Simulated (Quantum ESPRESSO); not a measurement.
## N K ELNES/XANES of WN2 (R-3m) from DFT

What does one-electron theory with a core hole give for the N K edge of WN2 (R-3m)?

Main program and level: Quantum ESPRESSO 7.5; X-ray absorption near-edge structure, plane-wave PAW PBE, one-electron final states by a Lanczos continued fraction, without spin-orbit coupling.

Report form: the programs' logs are mostly left out.

### 1. Starting point

Symmetry: R-3m, No. 166, trigonal system. The conventional cell has a = 2.890 Å, b = 2.890 Å, c = 16.400 Å, α = 90.00°, β = 90.00°, γ = 120.00°. Nearest to W lie 6 W at 2.89 Å and 8 N at 2.90 to 3.06 Å. Nearest to N lie 3 N at 1.70 Å and 4 W at 2.90 to 3.06 Å. Farther neighbours and most contacts between anions are not listed.

Coordinates:

```cif
data_structure
_symmetry_space_group_name_H-M 'P 1'
_symmetry_Int_Tables_number 1
_cell_length_a 5.7156
_cell_length_b 5.7156
_cell_length_c 5.7156
_cell_angle_alpha 29.288
_cell_angle_beta 29.288
_cell_angle_gamma 29.288
_cell_volume 39.54
loop_
_atom_site_label
_atom_site_type_symbol
_atom_site_fract_x
_atom_site_fract_y
_atom_site_fract_z
_atom_site_occupancy
W1 W 0.00000 0.00000 0.00000 1
N2 N 0.82300 0.82300 0.82300 1
N3 N 0.17700 0.17700 0.17700 1
```

### 2. The field without a hole

A plain self-consistent run shows whether there is a gap, which decides the set-up of the core-hole run.

Input file scf.in:

```
&control
   calculation='scf', prefix='x', pseudo_dir='../pp', outdir='tmp', tprnfor=.true.
/
&system
   ibrav=0, nat=3, ntyp=3, nbnd=16
   ecutwfc=50, ecutrho=530
   occupations='smearing', smearing='mv', degauss=0.015
/
&electrons
   conv_thr=3.0e-08, electron_maxstep=120
   mixing_beta=0.5
/
ATOMIC_SPECIES
W 1.0 W.pbe-spn-kjpaw.UPF
N3 1.0 N.pbe-n-kjpaw.UPF
N 1.0 N.pbe-n-kjpaw.UPF
CELL_PARAMETERS angstrom
  1.44500000 0.83427114 5.46666667
  -1.44500000 0.83427114 5.46666667
  0.00000000 -1.66854228 5.46666667
ATOMIC_POSITIONS crystal
W    0.00000000 0.00000000 0.00000000
N3   0.82300000 0.82300000 0.82300000
N    0.17700000 0.17700000 0.17700000
K_POINTS automatic
11 11 11 0 0 0
```

Input file W.pbe-spn-kjpaw.ld1.in:

```
&input
   title='W', zed=74., rel=1, iswitch=3, dft='PBE',
   config='[Xe] 4f14 6s2 6p0 5d4'
/
&inputp
   file_pseudopw='W.pbe-spn-kjpaw.UPF', author='',
   lpaw=.true.,
   pseudotype=3,
   lloc=-1,
   rcloc=2.1,
   which_augfun='PSQ',
   rmatch_augfun_nc=.true.,
   nlcc=.true.,
   new_core_ps=.true.,
   rcore=1.2,
   tm=.true.,
   lgipaw_reconstruction=.true., use_paw_as_gipaw=.true.
/
6
5S  1  0  2.00  0.00  0.95  1.50  0.0
6S  2  0  2.00  0.00  0.95  1.50  0.0
5P  2  1  6.00  0.00  1.10  1.60  0.0
6P  3  1  0.00  0.00  1.10  1.60  0.0
5D  3  2  4.00  0.00  1.10  2.00  0.0
5D  3  2  0.00  0.30  1.10  2.00  0.0
```

Input file N.pbe-n-kjpaw.ld1.in:

```
&input
   title='N', zed=7., rel=1, iswitch=3, dft='PBE',
   config='[He] 2s2 2p3'
/
&inputp
   file_pseudopw='N.pbe-n-kjpaw.UPF', author='',
   lpaw=.true.,
   pseudotype=3,
   lloc=-1,
   rcloc=1.2,
   which_augfun='PSQ',
   rmatch_augfun_nc=.true.,
   nlcc=.true.,
   new_core_ps=.true.,
   rcore=0.7,
   tm=.true.,
   lgipaw_reconstruction=.true., use_paw_as_gipaw=.true.
/
4
2S  1  0  2.00  0.00  1.00  1.30  0.0
2S  1  0  0.00  2.00  1.00  1.30  0.0
2P  2  1  3.00  0.00  0.90  1.35  0.0
2P  2  1  0.00  0.05  0.90  1.35  0.0
```

The run is started by

```sh
> OMP_NUM_THREADS=1 mpirun --oversubscribe --bind-to none -np 4 pw.x -nk 4 -in scf.in > scf.out
```

The job ended after 38 s (4 MPI ranks of Intel Xeon Platinum 8488C (Sapphire Rapids), shared host; peak memory 0.18 GiB; 2.5 min of CPU time).

Absorbing atoms carry a label of their own (element plus a letter or digit), as the spectrum program needs them as separate species.

The mesh shows no gap, so the system is treated as a metal and the core electron is put at the Fermi level (neutral cell).

### 3. Spectrum without a core hole, N atom 2

This cheap baseline ignores the attraction of the hole: it shows the absorber's empty states as they are in the ground state.

The absorber has 3 N at 1.70 Å (pyramidal, site symmetry 3m).

Input file xspectra.in:

```
&input_xspectra
   calculation='xanes_dipole', edge='K'
   prefix='x', outdir='tmp', xiabs=2, xe0=11.8083
   xonly_plot=.false., x_save_file='xanes.sav'
   xniter=3000, xcheck_conv=20, xerror=0.005
   xcoordcrys=.false., xepsilon(1)=1, xepsilon(2)=0, xepsilon(3)=0
/
&plot
   xnepoint=413, xemin=-10, xemax=45, terminator=.true., cut_occ_states=.true.
   xgamma=0.4
/
&pseudos
   filecore='../N.wfc'
/
&cut_occ
   cut_desmooth=0.1, cut_stepl=0.05, cut_stepu=0.05, cut_ierror=1e-5
/
12 12 12 0 0 0
```

The run is started by

```sh
> OMP_NUM_THREADS=1 mpirun --oversubscribe --bind-to none -np 4 xspectra.x -nk 4 -in xspectra.in > xspectra.out
```

Run time: 6.7 min. Hardware: 4 MPI ranks; peak memory 0.2 GiB.

The N K spectrum, N atom 2, no core hole (energy from the energy zero of the input (xe0, at the border of filled and empty states); intensity scaled to a mean of 1 over the first 20 eV; the points at xe0, where the cut of filled states can leave a spike, are interpolated; polarised curves are means over the symmetry-equivalent atoms):

```csv
E (eV),isotropic,ε ⊥ c,ε ∥ c
-2.0,0.10,0.09,0.13
-1.5,0.14,0.12,0.19
-1.0,0.21,0.17,0.30
-0.5,0.38,0.29,0.56
0.0,0.97,0.69,1.52
0.5,1.59,1.08,2.63
1.0,1.76,1.06,3.15
1.5,1.75,1.08,3.07
2.0,1.71,1.33,2.47
2.5,1.78,1.91,1.52
3.0,2.15,2.62,1.20
3.5,2.52,3.24,1.08
4.0,2.57,3.40,0.90
4.5,2.52,3.36,0.85
5.0,2.62,3.57,0.72
5.5,2.62,3.61,0.64
6.0,2.59,3.63,0.52
6.5,1.50,2.04,0.43
7.0,0.81,1.00,0.41
7.5,0.59,0.67,0.45
8.0,0.54,0.56,0.49
8.5,0.51,0.49,0.54
9.0,0.41,0.37,0.48
9.5,0.35,0.31,0.43
10.0,0.31,0.28,0.37
10.5,0.27,0.26,0.29
11.0,0.28,0.28,0.27
11.5,0.28,0.31,0.21
12.0,0.34,0.40,0.21
12.5,0.45,0.56,0.25
13.0,0.62,0.79,0.30
13.5,0.67,0.82,0.38
14.0,0.63,0.74,0.42
14.5,0.53,0.59,0.41
15.0,0.44,0.46,0.39
15.5,0.35,0.34,0.36
16.0,0.29,0.24,0.37
16.5,0.31,0.22,0.50
17.0,0.36,0.19,0.70
17.5,0.39,0.18,0.82
18.0,0.33,0.18,0.64
18.5,0.35,0.22,0.61
19.0,0.48,0.30,0.85
19.5,0.63,0.37,1.13
20.0,0.48,0.32,0.82
20.5,0.35,0.27,0.51
21.0,0.34,0.25,0.52
21.5,0.37,0.23,0.66
22.0,0.40,0.22,0.75
22.5,0.40,0.25,0.71
23.0,0.42,0.33,0.61
23.5,0.39,0.32,0.52
24.0,0.33,0.26,0.47
24.5,0.29,0.22,0.43
25.0,0.30,0.20,0.49
25.5,0.33,0.22,0.54
26.0,0.32,0.22,0.51
26.5,0.30,0.24,0.43
27.0,0.31,0.28,0.38
27.5,0.36,0.35,0.38
28.0,0.38,0.38,0.39
28.5,0.39,0.41,0.36
29.0,0.45,0.48,0.41
29.5,0.49,0.53,0.42
30.0,0.47,0.51,0.40
30.5,0.45,0.48,0.39
31.0,0.42,0.45,0.35
31.5,0.45,0.49,0.36
32.0,0.46,0.50,0.37
```

Main maxima below 24 eV (height): 1.2 eV (1.77), 3.8 eV (2.60), 5.1 eV (2.65), 5.8 eV (2.78), 13.6 eV (0.67) and 19.5 eV (0.63). A K edge sees empty p states on the absorber.

### 4. Another broadening

The final state's lifetime shortens with energy, so measured features broaden above the edge; the saved Lanczos coefficients are redrawn with a width that grows.

Input file xspectra_plot.in:

```
&input_xspectra
   calculation='xanes_dipole', edge='K'
   prefix='x', outdir='tmp', xiabs=2, xe0=11.8083
   xonly_plot=.true., x_save_file='xanes.sav'
   xniter=3000, xcheck_conv=20, xerror=0.005
   xcoordcrys=.false., xepsilon(1)=1, xepsilon(2)=0, xepsilon(3)=0
/
&plot
   xnepoint=413, xemin=-10, xemax=45, terminator=.true., cut_occ_states=.true.
   gamma_mode='variable', gamma_energy(1)=4, gamma_energy(2)=25, gamma_value(1)=0.3, gamma_value(2)=2.5
/
&pseudos
   filecore='../N.wfc'
/
&cut_occ
   cut_desmooth=0.1, cut_stepl=0.05, cut_stepu=0.05, cut_ierror=1e-5
/
12 12 12 0 0 0
```

The run is started by

```sh
> OMP_NUM_THREADS=1 xspectra.x -in xspectra_plot.in > xspectra_plot.out
```

Run time: 34 s. Hardware: 1 MPI rank; peak memory 0.16 GiB.

With a Lorentzian half width 0.3 eV up to 4 eV, rising linearly to 2.5 eV at 25 eV, the maxima are 0.8 eV (1.77), 3.6 eV (2.69), 4.2 eV (2.60), 5.1 eV (2.55), 5.6 eV (2.55) and 13.5 eV (0.52).

### 5. Reference energy of the supercell

The photon energy needs a difference of total energies, so the cell and mesh of the coming hole run are first run without a hole.

Input file scf.in:

```
&control
   calculation='scf', prefix='x', pseudo_dir='../pp', outdir='tmp', tprnfor=.true.
/
&system
   ibrav=0, nat=12, ntyp=2, nbnd=59
   ecutwfc=50, ecutrho=530
   occupations='smearing', smearing='mv', degauss=0.015
/
&electrons
   conv_thr=1.2e-07, electron_maxstep=120
   mixing_beta=0.5
/
ATOMIC_SPECIES
W 1.0 W.pbe-spn-kjpaw.UPF
N 1.0 N.pbe-n-kjpaw.UPF
CELL_PARAMETERS angstrom
  5.78000000 0.00000000 0.00000000
  2.89000000 -5.00562683 0.00000000
  2.89000000 1.66854228 -5.46666667
ATOMIC_POSITIONS crystal
W    0.00000000 0.00000000 0.00000000
W    0.00000000 0.50000000 0.00000000
W    0.50000000 0.00000000 0.00000000
W    0.50000000 0.50000000 0.00000000
N    0.64600000 0.17700000 0.53100000
N    0.64600000 0.67700000 0.53100000
N    0.14600000 0.17700000 0.53100000
N    0.14600000 0.67700000 0.53100000
N    0.35400000 0.82300000 0.46900000
N    0.35400000 0.32300000 0.46900000
N    0.85400000 0.82300000 0.46900000
N    0.85400000 0.32300000 0.46900000
K_POINTS automatic
6 6 6 0 0 0
```

The run is started by

```sh
> OMP_NUM_THREADS=1 mpirun --oversubscribe --bind-to none -np 4 pw.x -nk 4 -in scf.in > scf.out
```

Elapsed: 79 s, on 4 MPI ranks; peak memory 0.39 GiB.

Reference energy: -1768973.905 eV with the cores included.

### 6. The atom with a core hole

The final state has one core electron fewer, so a PAW data set is made for an atom with that hole.

Input file N.pbe-n-kjpaw-1sch.ld1.in:

```
&input
   title='N', zed=7., rel=1, iswitch=3, dft='PBE',
   config='1s1 2s2 2p4'
/
&inputp
   file_pseudopw='N.pbe-n-kjpaw-1sch.UPF', author='',
   lpaw=.true.,
   pseudotype=3,
   lloc=-1,
   rcloc=1.2,
   which_augfun='PSQ',
   rmatch_augfun_nc=.true.,
   nlcc=.true.,
   new_core_ps=.true.,
   rcore=0.7,
   tm=.true.,
   zval=6,
   lgipaw_reconstruction=.true., use_paw_as_gipaw=.true.
/
4
2S  1  0  2.00  0.00  1.00  1.30  0.0
2S  1  0  0.00  2.00  1.00  1.30  0.0
2P  2  1  4.00  0.00  0.90  1.35  0.0
2P  2  1  0.00  0.05  0.90  1.35  0.0
```

The run is started by

```sh
> ld1.x < N.pbe-n-kjpaw-1sch.ld1.in > N.pbe-n-kjpaw-1sch.ld1.out
```

It took 0.79 s on 1 MPI rank; peak memory 0.12 GiB.

Removing the core electron and adding it to the valence shell costs the free atom 403.3 eV.

### 7. Supercell with XCH, N atom 2

The holes are 5.8 Å apart. The excited electron is kept in the cell, where it fills the lowest empty states and screens the hole.

Changes to scf.in since step 5:

```diff
@@ -4,3 +4,3 @@
 &system
-   ibrav=0, nat=12, ntyp=2, nbnd=59
+   ibrav=0, nat=12, ntyp=3, nbnd=60
    ecutwfc=50, ecutrho=530
@@ -14,2 +14,3 @@
 W 1.0 W.pbe-spn-kjpaw.UPF
+N0 1.0 N.pbe-n-kjpaw-1sch.UPF
 N 1.0 N.pbe-n-kjpaw.UPF
@@ -24,3 +25,3 @@
 W    0.50000000 0.50000000 0.00000000
-N    0.64600000 0.17700000 0.53100000
+N0   0.64600000 0.17700000 0.53100000
 N    0.64600000 0.67700000 0.53100000
```

The run is started by

```sh
> OMP_NUM_THREADS=1 mpirun --oversubscribe --bind-to none -np 4 pw.x -nk 4 -in scf.in > scf.out
```

Run time: 2.2 min. Hardware: 4 MPI ranks; peak memory 0.43 GiB; 9 min of CPU time.

Energy with the hole: -1768568.202 eV, cores included.

### 8. Spectrum with XCH, N atom 2

The Lanczos recursion gives the spectrum without computing empty bands; each polarisation needs a run of its own on the full k mesh. xe0 is set between filled and empty states, and states below it are cut, here at the Fermi level, which holds the excited electron. The file of filecore holds the core orbital, taken from the hole-free data set.

Changes to xspectra.in since step 3:

```diff
@@ -2,3 +2,3 @@
    calculation='xanes_dipole', edge='K'
-   prefix='x', outdir='tmp', xiabs=2, xe0=11.8083
+   prefix='x', outdir='tmp', xiabs=2, xe0=11.7841
    xonly_plot=.false., x_save_file='xanes.sav'
@@ -17,2 +17,2 @@
 /
-12 12 12 0 0 0
+7 7 7 0 0 0
```

xspectra_1.in, as its differences from xspectra.in of step 8:

```diff
@@ -5,3 +5,3 @@
    xniter=3000, xcheck_conv=20, xerror=0.005
-   xcoordcrys=.false., xepsilon(1)=1, xepsilon(2)=0, xepsilon(3)=0
+   xcoordcrys=.false., xepsilon(1)=0, xepsilon(2)=0, xepsilon(3)=1
 /
```

The run is started by

```sh
> OMP_NUM_THREADS=1 mpirun --oversubscribe --bind-to none -np 4 xspectra.x -nk 4 -in xspectra.in > xspectra.out
```

The job ended after 8.6 min (4 MPI ranks; peak memory 0.3 GiB).

The N K spectrum, N atom 2, excited-electron core hole (neutral cell) (energy from the energy zero of the input (xe0, at the border of filled and empty states); intensity scaled to a mean of 1 over the first 20 eV; the points at xe0, where the cut of filled states can leave a spike, are interpolated; polarised curves are means over the symmetry-equivalent atoms):

```csv
E (eV),isotropic,ε ⊥ c,ε ∥ c
-2.0,0.14,0.16,0.10
-1.5,0.19,0.22,0.15
-1.0,0.30,0.32,0.26
-0.5,0.55,0.57,0.53
0.0,1.39,1.35,1.46
0.5,2.25,2.25,2.26
1.0,2.46,2.65,2.08
1.5,2.60,3.07,1.67
2.0,3.42,4.50,1.26
2.5,3.98,5.52,0.91
3.0,3.17,4.41,0.70
3.5,2.05,2.76,0.63
4.0,2.20,3.00,0.58
4.5,2.03,2.76,0.57
5.0,1.41,1.85,0.53
5.5,1.23,1.62,0.47
6.0,0.98,1.28,0.38
6.5,0.57,0.67,0.36
7.0,0.40,0.41,0.38
7.5,0.36,0.34,0.40
8.0,0.38,0.32,0.49
8.5,0.36,0.29,0.51
9.0,0.32,0.25,0.46
9.5,0.28,0.22,0.39
10.0,0.27,0.23,0.34
10.5,0.24,0.21,0.30
11.0,0.25,0.24,0.26
11.5,0.26,0.27,0.22
12.0,0.35,0.40,0.25
12.5,0.44,0.53,0.27
13.0,0.63,0.76,0.38
13.5,0.66,0.74,0.49
14.0,0.58,0.63,0.50
14.5,0.50,0.51,0.48
15.0,0.41,0.38,0.46
15.5,0.34,0.28,0.45
16.0,0.32,0.23,0.50
16.5,0.35,0.18,0.69
17.0,0.46,0.18,1.03
17.5,0.43,0.17,0.94
18.0,0.35,0.17,0.70
18.5,0.41,0.23,0.76
19.0,0.56,0.32,1.04
19.5,0.67,0.39,1.23
20.0,0.46,0.33,0.74
20.5,0.36,0.28,0.50
21.0,0.37,0.27,0.56
21.5,0.42,0.25,0.75
22.0,0.44,0.24,0.84
22.5,0.41,0.27,0.70
23.0,0.43,0.35,0.60
23.5,0.41,0.34,0.54
24.0,0.34,0.27,0.46
24.5,0.31,0.24,0.46
25.0,0.34,0.24,0.54
25.5,0.35,0.25,0.54
26.0,0.35,0.26,0.52
26.5,0.35,0.29,0.45
27.0,0.37,0.36,0.40
27.5,0.42,0.43,0.39
28.0,0.46,0.48,0.41
28.5,0.48,0.51,0.42
29.0,0.55,0.60,0.45
29.5,0.58,0.63,0.49
30.0,0.56,0.61,0.46
30.5,0.50,0.55,0.40
31.0,0.50,0.56,0.37
31.5,0.51,0.57,0.39
32.0,0.51,0.57,0.39
```

Main maxima below 24 eV (height): 2.4 eV (4.00), 4.2 eV (2.22), 13.4 eV (0.66), 17.2 eV (0.48), 19.4 eV (0.67) and 22.0 eV (0.44). 

The total-energy difference is 405.70 eV. One term is added: -7.82 eV, since the hole is spin-paired here and a spin-polarised one costs that much less in the free atom (computed apart). The photon energy is then 397.88 eV. The functional leaves an error of a few eV in such absolute values.

### 9. Another broadening

Changes to xspectra_plot.in since step 4:

```diff
@@ -2,3 +2,3 @@
    calculation='xanes_dipole', edge='K'
-   prefix='x', outdir='tmp', xiabs=2, xe0=11.8083
+   prefix='x', outdir='tmp', xiabs=2, xe0=11.7841
    xonly_plot=.true., x_save_file='xanes.sav'
@@ -17,2 +17,2 @@
 /
-12 12 12 0 0 0
+7 7 7 0 0 0
```

The run is started by

```sh
> OMP_NUM_THREADS=1 xspectra.x -in xspectra_plot.in > xspectra_plot.out
```

It took 10 s on 1 MPI rank; peak memory 0.05 GiB.

With a Lorentzian half width 0.3 eV up to 4 eV, rising linearly to 2.5 eV at 25 eV, the maxima are 0.8 eV (2.51), 2.4 eV (4.25), 4.2 eV (2.24) and 13.5 eV (0.50).

### 10. Another broadening

The saved Lanczos coefficients are redrawn with another constant width, to see how the features depend on it.

Changes to xspectra_plot.in since step 9:

```diff
@@ -9,3 +9,3 @@
    xnepoint=413, xemin=-10, xemax=45, terminator=.true., cut_occ_states=.true.
-   gamma_mode='variable', gamma_energy(1)=4, gamma_energy(2)=25, gamma_value(1)=0.3, gamma_value(2)=2.5
+   xgamma=0.15
 /
```

Run time: 10 s. Hardware: 1 MPI rank; peak memory 0.05 GiB.

With a Lorentzian half width 0.15 eV, the maxima are 0.7 eV (2.85), 2.4 eV (5.18), 2.8 eV (4.46), 4.0 eV (2.61), 4.4 eV (2.67) and 5.6 eV (1.36).

(Continued in part 2 of 2.)

[Logs are printed without paths, hosts, clocks, repeated set-up lines and the standing remarks that a program may print on its own settings, such as how far it seeks lower states.]

[Hosts, paths, dates, database ids (printed as entryN), source tags and the programs' standing remarks are cut or masked in the printed files.]

[Lists of maxima count a maximum above −3 eV only where it reaches 4 % of the highest in the window and stands out from its surroundings by 2 % of it (1.5 % where it reaches 55 %); shoulders and weaker maxima are passed over, and of the rest the first, up to two pre-edge ones and the few strongest are named.]
